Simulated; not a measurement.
# Formation energy and levels of the vacancy V_P (site 1) in CdP2 (Pna2_1), part 2 of 2

Aim: at which Fermi levels does V_P (site 1) in CdP2 (Pna2_1) change its charge? The model is a cell of 24 host atoms with 1 P taken out.

Place-levels on LDA runs: charge-transition levels and formation energies with image-charge correction and potential alignment at the atomic sites; PAW set soft_1.

So far. Step 3 (Placing the levels, LDA, a 2×2×2 shifted mesh): Under LDA the gap is 1.31 eV, (+1/0) 0.59, (0/−1) 0.63 eV. Step 4 (Levels against the band edges, LDA, cutoff 200): Under LDA the gap is 1.36 eV, (+1/0) 0.65, (0/−1) 0.63 eV; the steps are inverted, so the lowest state changes at (+1/−1) 0.64 eV; the stage before (LDA) gave a gap of 1.31 eV and levels within 0.06 eV of these.

## 5. place-levels, LDA, cutoff 300

Contents of qm1.s1/input.yaml:

```yaml
crystal:
  checkpoint: "../qm1.relax.run"
  host: checkpoint
total_charge: -1
basis:
  ecutwfc: 300
  xc_grid: 2
hamiltonian:
  xc: lda
  pseudopotentials: { kind: paw, paw: { folder: soft_1 }, xc_functional: pbe }
kpoints:
  mp_grid: { grid: [2, 2, 2], shift: [0.5, 0.5, 0.5] }
scf:
  occupations: { method: fixed }
  max_iter: 80
output:
  forces: true
  eigenvalues: true
  charged_corrections:
    epsilon: [9.62, 10.11, 10.42]
    static_epsilon: [11.36, 12.08, 11.43]
    defect_position: [0.416733, 0.680085, 0.313739]
checkpoint:
  write: "../qm1.s1.run"
  compress: false
  write_wavefunctions: false
  write_every: 100000
```

Wall time 4.9 s (8 threads of Arm Neoverse V2, shared host); peak memory 1.1 GiB.

Contents of levels.s1.yaml:

```yaml
host:
  run: host.s1.run
  levels_from: { run: edges.s1.run }
states: [qm1.s1.run, q0_M1.s1.run, qp1.s1.run, qm1_M2.s1.run, qp1_M2.s1.run]
geometry_from:
  qm1.s1.run: qm1.relax.run
  q0_M1.s1.run: q0_M1.relax.run
  qp1.s1.run: qp1.relax.run
  qm1_M2.s1.run: qm1_M2.relax.run
  qp1_M2.s1.run: qp1_M2.relax.run
  host.s1.run: host.relax.run
```

Command:

```console
> dft place-levels levels.s1.yaml -- --threads 8 --pin off --max-ram 15073MiB
```

Numbers of over 12 decimals in the logs are rounded to 6 here.

The program printed:

```text
(+1/0) 0.598 eV above the valence edge, 0.720 eV under the conduction edge
(0/-1) 0.626 eV above the valence edge, 0.692 eV under the conduction edge
[...]
[... the lines on each state left out ...]
```

Elapsed: 0.22 s, on 8 threads.

Under LDA the gap is 1.32 eV, (+1/0) 0.60, (0/−1) 0.63 eV; the stage before (LDA) gave a gap of 1.36 eV and levels within 0.06 eV of these.

## 6. Levels against the band edges, LDA, cutoff 460

qm1.s2/input.yaml, as its differences from qm1.s1/input.yaml of step 5:

```diff
@@ -5,3 +5,3 @@
 basis:
-  ecutwfc: 300
+  ecutwfc: 460
   xc_grid: 2
@@ -23,3 +23,3 @@
 checkpoint:
-  write: "../qm1.s1.run"
+  write: "../qm1.s2.run"
   compress: false
```

It took 9.3 s on 8 threads; peak memory 1.8 GiB.

Contents of levels.s2.yaml:

```yaml
host:
  run: host.s2.run
  levels_from: { run: edges.s2.run }
states: [qm1.s2.run, q0_M1.s2.run, qp1.s2.run, qm1_M2.s2.run, qp1_M2.s2.run]
geometry_from:
  qm1.s2.run: qm1.relax.run
  q0_M1.s2.run: q0_M1.relax.run
  qp1.s2.run: qp1.relax.run
  qm1_M2.s2.run: qm1_M2.relax.run
  qp1_M2.s2.run: qp1_M2.relax.run
  host.s2.run: host.relax.run
```

Command:

```console
> dft place-levels levels.s2.yaml -- --threads 8 --pin off --max-ram 15073MiB
```

The program printed:

```text
(+1/0) 0.594 eV above the valence edge, 0.720 eV under the conduction edge
(0/-1) 0.626 eV above the valence edge, 0.687 eV under the conduction edge
[...]
[... the lines on each state left out ...]
```

It took 0.22 s on 8 threads.

Under LDA the gap is 1.31 eV, (+1/0) 0.59, (0/−1) 0.63 eV; the stage before (LDA) gave a gap of 1.32 eV and levels within 0.00 eV of these.

## 7. place-levels, LDA, cutoff 600

qm1.s3/input.yaml, as its differences from qm1.s2/input.yaml of step 6:

```diff
@@ -5,3 +5,3 @@
 basis:
-  ecutwfc: 460
+  ecutwfc: 600
   xc_grid: 2
@@ -23,3 +23,3 @@
 checkpoint:
-  write: "../qm1.s2.run"
+  write: "../qm1.s3.run"
   compress: false
```

Run time: 13 s. Hardware: 8 threads; peak memory 2.4 GiB.

Contents of levels.s3.yaml:

```yaml
host:
  run: host.s3.run
  levels_from: { run: edges.s3.run }
states: [qm1.s3.run, q0_M1.s3.run, qp1.s3.run, qm1_M2.s3.run, qp1_M2.s3.run]
geometry_from:
  qm1.s3.run: qm1.relax.run
  q0_M1.s3.run: q0_M1.relax.run
  qp1.s3.run: qp1.relax.run
  qm1_M2.s3.run: qm1_M2.relax.run
  qp1_M2.s3.run: qp1_M2.relax.run
  host.s3.run: host.relax.run
```

Command:

```console
> dft place-levels levels.s3.yaml -- --threads 8 --pin off --max-ram 15073MiB
```

The program printed:

```text
(+1/0) 0.593 eV above the valence edge, 0.720 eV under the conduction edge
(0/-1) 0.626 eV above the valence edge, 0.687 eV under the conduction edge
[...]
[... the lines on each state left out ...]
```

Run time: 0.2 s. Hardware: 8 threads.

Under LDA the gap is 1.31 eV, (+1/0) 0.59, (0/−1) 0.63 eV; the stage before (LDA) gave a gap of 1.31 eV and levels within 0.00 eV of these.

## 8. Placing the levels, LDA, cutoff 700

qm1.s4/input.yaml, as its differences from qm1.s3/input.yaml of step 7:

```diff
@@ -5,3 +5,3 @@
 basis:
-  ecutwfc: 600
+  ecutwfc: 700
   xc_grid: 2
@@ -23,3 +23,3 @@
 checkpoint:
-  write: "../qm1.s3.run"
+  write: "../qm1.s4.run"
   compress: false
```

The job ended after 16 s (8 threads; peak memory 2.9 GiB; 2.1 min of CPU time).

Contents of levels.s4.yaml:

```yaml
host:
  run: host.s4.run
  levels_from: { run: edges.s4.run }
states: [qm1.s4.run, q0_M1.s4.run, qp1.s4.run, qm1_M2.s4.run, qp1_M2.s4.run]
geometry_from:
  qm1.s4.run: qm1.relax.run
  q0_M1.s4.run: q0_M1.relax.run
  qp1.s4.run: qp1.relax.run
  qm1_M2.s4.run: qm1_M2.relax.run
  qp1_M2.s4.run: qp1_M2.relax.run
  host.s4.run: host.relax.run
```

Command:

```console
> dft place-levels levels.s4.yaml -- --threads 8 --pin off --max-ram 15073MiB
```

The program printed:

```text
(+1/0) 0.593 eV above the valence edge, 0.720 eV under the conduction edge
(0/-1) 0.626 eV above the valence edge, 0.687 eV under the conduction edge
[...]
[... the lines on each state left out ...]
```

The job ended after 0.2 s (8 threads).

Under LDA the gap is 1.31 eV, (+1/0) 0.59, (0/−1) 0.63 eV; the stage before (LDA) gave a gap of 1.31 eV and levels within 0.00 eV of these.

## 9. place-levels, LDA, cutoff 800

qm1.s5/input.yaml, as its differences from qm1.s4/input.yaml of step 8:

```diff
@@ -5,3 +5,3 @@
 basis:
-  ecutwfc: 700
+  ecutwfc: 800
   xc_grid: 2
@@ -23,3 +23,3 @@
 checkpoint:
-  write: "../qm1.s4.run"
+  write: "../qm1.s5.run"
   compress: false
```

Run time: 19 s. Hardware: 8 threads; peak memory 3.5 GiB.

Contents of levels.s5.yaml:

```yaml
host:
  run: host.s5.run
  levels_from: { run: edges.s5.run }
states: [qm1.s5.run, q0_M1.s5.run, qp1.s5.run, qm1_M2.s5.run, qp1_M2.s5.run]
geometry_from:
  qm1.s5.run: qm1.relax.run
  q0_M1.s5.run: q0_M1.relax.run
  qp1.s5.run: qp1.relax.run
  qm1_M2.s5.run: qm1_M2.relax.run
  qp1_M2.s5.run: qp1_M2.relax.run
  host.s5.run: host.relax.run
```

Command:

```console
> dft place-levels levels.s5.yaml -- --threads 8 --pin off --max-ram 15073MiB
```

The program printed:

```text
(+1/0) 0.593 eV above the valence edge, 0.720 eV under the conduction edge
(0/-1) 0.626 eV above the valence edge, 0.687 eV under the conduction edge
[...]
[... the lines on each state left out ...]
```

Wall time 0.21 s (8 threads).

Under LDA the gap is 1.31 eV, (+1/0) 0.59, (0/−1) 0.63 eV; the stage before (LDA) gave a gap of 1.31 eV and levels within 0.00 eV of these.

## 10. Side by side

Levels between neighbouring charges, in eV above each run's own valence top:

|  | gap (eV) | (+1/0) | (0/−1) | CPU time a state at this stage (restarts are quicker than cold starts) |
| --- | --- | --- | --- | --- |
| LDA, 2×2×2 shifted mesh | 1.31 | 0.59 | 0.63 | 1.9 min |
| cutoff 200 eV | 1.36 | 0.65 | 0.63 | 33 s |
| cutoff 300 eV | 1.32 | 0.60 | 0.63 | 59 s |
| cutoff 460 eV | 1.31 | 0.59 | 0.63 | 1.9 min |
| cutoff 600 eV | 1.31 | 0.59 | 0.63 | 2.8 min |
| cutoff 700 eV | 1.31 | 0.59 | 0.63 | 3.4 min |
| cutoff 800 eV | 1.31 | 0.59 | 0.63 | 4.1 min |

Cost of the single points in the series (mean over the states), on Arm Neoverse V2, shared host:

| setting | threads | wall time | peak memory (GiB) | SCF cycles | plane waves |
| --- | --- | --- | --- | --- | --- |
| cutoff 200 eV | 8 | 4.6 s | 1.1 | 10 | 3445 |
| cutoff 300 eV | 8 | 8.1 s | 1.8 | 10 | 6303 |
| cutoff 460 eV | 8 | 15 s | 3.1 | 10 | 11897 |
| cutoff 600 eV | 8 | 22 s | 4.3 | 10 | 17747 |
| cutoff 700 eV | 8 | 26 s | 5.3 | 10 | 22279 |
| cutoff 800 eV | 8 | 32 s | 6.4 | 10 | 27331 |

## 11. Results

* gap of the host: 1.31 eV (LDA)
* level (plus 1/0): 0.59 eV above the valence top
* level (0/minus 1): 0.63 eV above the valence top
* lowest of the charges placed, just above the valence top (0.02 eV): +1
* lowest of the charges placed, just below the conduction bottom (0.02 eV): −1
* lowest formation energy at mid-gap of the charges run, Cd-rich: 2.17 eV
* lowest formation energy at mid-gap of the charges run, P-rich: 2.35 eV

Of the charges placed (−1, 0 and +1), the lowest changes at 0.59 eV (+1/0) and 0.63 eV (0/−1) above the valence top, in a gap of 1.31 eV. Charges above +1 and below −1 were not placed, so these runs say nothing of levels that involve them. States placed: +1 at 0 μB and 2 μB; 0 at 1 μB; −1 at 0 μB and 2 μB. Other spin states or structures, where not listed, weren't placed. Against the last setting (cutoff 800 eV) the levels differ by up to 0.06 eV at cutoff 200 eV, 0.00 eV at cutoff 300 eV, 0.00 eV at cutoff 460 eV, 0.00 eV at cutoff 600 eV, 0.00 eV at cutoff 700 eV; coarse members of the series are not the defect's levels. What this leaves open: the images are only 7.4 Å apart; LDA makes the gap too small and tends to spread out bound carriers; spin–orbit coupling, which can matter with heavy atoms, is left out.

[Logs are printed without paths, hosts, clocks, repeated set-up lines and the standing remarks that a program may print on its own settings, such as how far it seeks lower states.]

[Hosts, paths, dates, database ids (printed as entryN), source tags and the programs' standing remarks are cut or masked in the printed files.]

[Where a table of states has a column of steps, it counts the stored structures, which are thinned; the runs took as many ionic steps or more.]

[A defect's name tells the site on which it was built; relaxed atoms can leave that site.]

[For some hosts the program warned that the k-mesh of the response run may be too coarse for force constants and the static dielectric constant; such warnings are not shown here.]
